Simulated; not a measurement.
# MnSe: which magnetic order is lowest, part 2 of 2

Does MnSe prefer parallel or opposed moments?

Plane-wave spin-polarised DFT; first run at PBEsol with U = 3.2 eV on Mn d; each input names its own settings.

So far, largest site moment (μB): step 2 (order 1, typed as ferro +) 4.53; step 3 (order 2, typed as antiferro q=(0,1/2,1/2) +−) 4.50; step 4 (start 3: antiferro q=(0,0,1/2) +−) 4.42.

The database entry behind the starting cell differs from later determinations by our own check (about 0.4 % short), so it need not match the best structure at ambient conditions.

## 5. Start 4: antiferro q=(0,1/2,1/2) +−

Level of this step: PBEsol with U = 3.2 eV on Mn d; plane-wave spin-polarised DFT, collinear, default PAW files, self-consistent single point.

The density is converged from the given moments; the state reached depends on that start.

An open shell under U can end in several orbital states, so this order is run again from the occupation matrices of the lowest run so far.

Contents of input.yaml:

```yaml
crystal:
  lattice:
    - [0.0, 2.72, 2.72]
    - [5.44, 0.0, 5.44]
    - [5.44, 2.72, 2.72]
  atoms:
    - { symbol: Mn, position: [0.0, 0.0, 0.0], spin: 4.5 }
    - { symbol: Mn, position: [0.0, 0.5, 0.0], spin: -4.5 }
    - { symbol: Se, position: [0.5, 0.0, 0.5] }
    - { symbol: Se, position: [0.5, 0.5, 0.5] }
magnetization:
  spin_polarized: true
kpoints:
  mp_grid: { grid: [10, 5, 10] }
hamiltonian:
  xc: pbesol
  hubbard:
    occupation_matrices:
      a0_more:
        matrix:
          - [0.9898, 0.0002, 0.0002, 0.0, -0.0004]
          - [0.0002, 0.9971, 0.0, 0.0003, 0.0]
          - [0.0002, 0.0, 0.9971, -0.0003, 0.0]
          - [0.0, 0.0003, -0.0003, 0.9898, 0.0]
          - [-0.0004, 0.0, 0.0, 0.0, 0.9971]
      a0_less:
        matrix:
          - [0.135, -0.0005, -0.0005, 0.0, 0.001]
          - [-0.0005, 0.0272, 0.0, -0.0009, 0.0]
          - [-0.0005, 0.0, 0.0272, 0.0009, 0.0]
          - [0.0, -0.0009, 0.0009, 0.135, 0.0]
          - [0.001, 0.0, 0.0, 0.0, 0.0272]
    sites:
      - { site: 0, l: d, u_eff: 3.2, starting_ns: [{ spin: up, occupation_matrix: a0_more }, { spin: down, occupation_matrix: a0_less }] }
      - { site: 1, l: d, u_eff: 3.2, starting_ns: [{ spin: up, occupation_matrix: a0_less }, { spin: down, occupation_matrix: a0_more }] }
scf:
  occupations: { method: fermi_dirac, width: 0.1 }
  lower_state_search: "off"
checkpoint:
  write: ground.run
  compress: false
  write_wavefunctions: false
  write_every: 100000
```

Launch:

```console
$ dft run input.yaml --threads 2 --pin off --max-ram 5120MiB --backend cpu --events-out ev --progress --plain --runs-dir out
```

Numbers of over 12 decimals in the logs are rounded to 6 here.

The program printed:

```text
[...]
Crystal: 4 atoms, lattice volume = 80.495 Å³
Basis set: ecut = 420 eV, 1539 PW (Γ)
Bands: 43, of which v1, the nominal top of the filled ones, is band 31 counted from 1 (30 counted from 0)
Symmetry: 2 space group operations
k-points: 252 of 500
[...]
Starting moments: Σ|m| = 9 μB on 2 of 4 sites
[...]
Free energy (F): -18585.500329 eV
[...]
Internal energy: -18585.497350 eV  (E = F + TS)
E sigma→0 (E₀):  -18585.498839 eV
Entropy (-TS):   -0.002979 eV (-0.745 meV/atom)
Fermi energy:    11.215225 eV
[...]
--- Specified on-site occupations, and those of the state reported ---
  electrons in the specified blocks: 10.6450 specified, 10.5747 found
[...]
Occupation matrices written to <dir>
[key lines of the parts left out:]
SCF converged after 12 iterations
Magnetization: 0.0000 μB (31.0000 up, 31.0000 down)
```

It took 48 s on 2 threads of Arm Neoverse V1, shared host; peak memory 1.4 GiB; 88 s of CPU time.

The run ends antiferromagnetic, with moments up to 4.50 μB, 7.11 meV an atom below the first run in free energy.

It ends on the same state as the earlier run of this order.

## 6. Order 5, typed as ferro +

The same order again, its shells started from the orbital state of the lowest run.

Edit input.yaml of step 5 so:

```diff
@@ -3,8 +3,6 @@
     - [0.0, 2.72, 2.72]
-    - [5.44, 0.0, 5.44]
-    - [5.44, 2.72, 2.72]
+    - [2.72, 0.0, 2.72]
+    - [2.72, 2.72, 0.0]
   atoms:
     - { symbol: Mn, position: [0.0, 0.0, 0.0], spin: 4.5 }
-    - { symbol: Mn, position: [0.0, 0.5, 0.0], spin: -4.5 }
-    - { symbol: Se, position: [0.5, 0.0, 0.5] }
     - { symbol: Se, position: [0.5, 0.5, 0.5] }
@@ -13,3 +11,3 @@
 kpoints:
-  mp_grid: { grid: [10, 5, 10] }
+  mp_grid: { grid: [10, 10, 10] }
 hamiltonian:
@@ -34,3 +32,2 @@
       - { site: 0, l: d, u_eff: 3.2, starting_ns: [{ spin: up, occupation_matrix: a0_more }, { spin: down, occupation_matrix: a0_less }] }
-      - { site: 1, l: d, u_eff: 3.2, starting_ns: [{ spin: up, occupation_matrix: a0_less }, { spin: down, occupation_matrix: a0_more }] }
 scf:
```

The program printed:

```text
[...]
Crystal: 2 atoms, lattice volume = 40.247 Å³
Basis set: ecut = 420 eV, 749 PW (Γ)
Bands: 22, of which v1, the nominal top of the filled ones, is band 16 counted from 1 (15 counted from 0)
Symmetry: 4 space group operations
k-points: 282 of 1000
[...]
Starting moments: Σ|m| = 4.5 μB on 1 of 2 sites
[...]
Free energy (F): -9292.735937 eV
[...]
Internal energy: -9292.733250 eV  (E = F + TS)
E sigma→0 (E₀):  -9292.734593 eV
Entropy (-TS):   -0.002687 eV (-1.344 meV/atom)
Fermi energy:    11.264233 eV
[...]
--- Specified on-site occupations, and those of the state reported ---
  electrons in the specified blocks: 5.3225 specified, 5.2779 found
[...]
Occupation matrices written to <dir>
[key lines of the parts left out:]
SCF converged after 11 iterations
Magnetization: 4.9985 μB (17.9992 up, 13.0008 down)
```

Run time: 18 s. Hardware: 2 threads; peak memory 0.67 GiB.

The run ends ferromagnetic, with moments up to 4.53 μB.

It ends on the same state as the earlier run of this order.

## 7. Energies of the orders

Lowest of the starts tried; no proof of the ground state. Ranking, by row:

```
               typed order        final state  order kept  energy over the lowest (meV an atom)  energy (meV a magnetic atom)  largest moment (μB)  net moment (μB a cell)  atoms
  antiferro q=(0,0,1/2) +-  antiferromagnetic         yes                                     0                             0                4.424                       0      4
antiferro q=(0,1/2,1/2) +-  antiferromagnetic         yes                                 19.78                         39.57                  4.5                       0      4
                   ferro +      ferromagnetic         yes                                  26.9                          53.8                4.532                   4.998      2
```

## 8. Against a Heisenberg model

Couplings from a run on the lowest state (constrained moments), the nearest shells, then any above a tenth of the largest J:

```
 pair  distance (Å)  mean J (meV)  range within the shell (meV)
Mn–Mn          3.85       0.00896                         0.039
Mn–Mn          5.44         -2.63                             0
Mn–Mn          6.66        -0.155                         0.029
Mn–Mn          7.69        -0.338                         0.027
Mn–Mn          8.60        -0.135                        0.0075
Mn–Mn          9.42       -0.0359                        0.0059
Mn–Mn         10.18        1.3e-4                             0
```

With E = −Σ J e·e over ordered pairs, summed pair by pair out to 10.88 Å, the orders cost (meV a magnetic atom):

```
               typed order  self-consistent  from the couplings
  antiferro q=(0,0,1/2) +-              0.0                 0.0
antiferro q=(0,1/2,1/2) +-             39.6                29.9
                   ferro +             53.8                39.0
```

## 9. What came out

```yaml
lowest_state_found: antiferromagnetic (typed antiferro q=(0,0,1/2) +−)
largest_site_moment_in_that_state: 4.42 μB
net_moment_a_cell_in_that_state: 0 μB
next_state: antiferromagnetic, 39.6 meV a magnetic atom higher
```

Of the runs that finished, the antiferromagnetic state from the start «antiferro q=(0,0,1/2) +−» lies lowest, with moments up to 4.42 μB, 40 meV a magnetic atom below the next, another antiferromagnetic state. The moments on Mn change by no more than 3 % between the orders, so they keep their size. The couplings rank the orders as the self-consistent runs do; the largest miss is 14.8 meV, on an order at 53.8 meV.

**Limits.** Only 3 distinct collinear end states were compared; further patterns, canted and longer-period orders are not in the ranking. The cell is a database entry; whether it is the phase that this substance takes at low temperature was not checked, so the results belong to this structure alone. The program's own search for lower states was off in the run that this rests on.

[Logs and program files are shortened in this print: banners, set-up blocks, solver, clock and traceback lines can be left out without a mark of their own.]

[Logs are printed without paths, hosts, clocks, repeated set-up lines and the standing remarks that a program may print on its own settings, such as how far it seeks lower states.]

[Hosts, paths, dates, database ids (printed as entryN), source tags and the programs' standing remarks are cut or masked in the printed files.]

[Where a cell is said to come from a database of computed structures, the database is the Materials Project.]
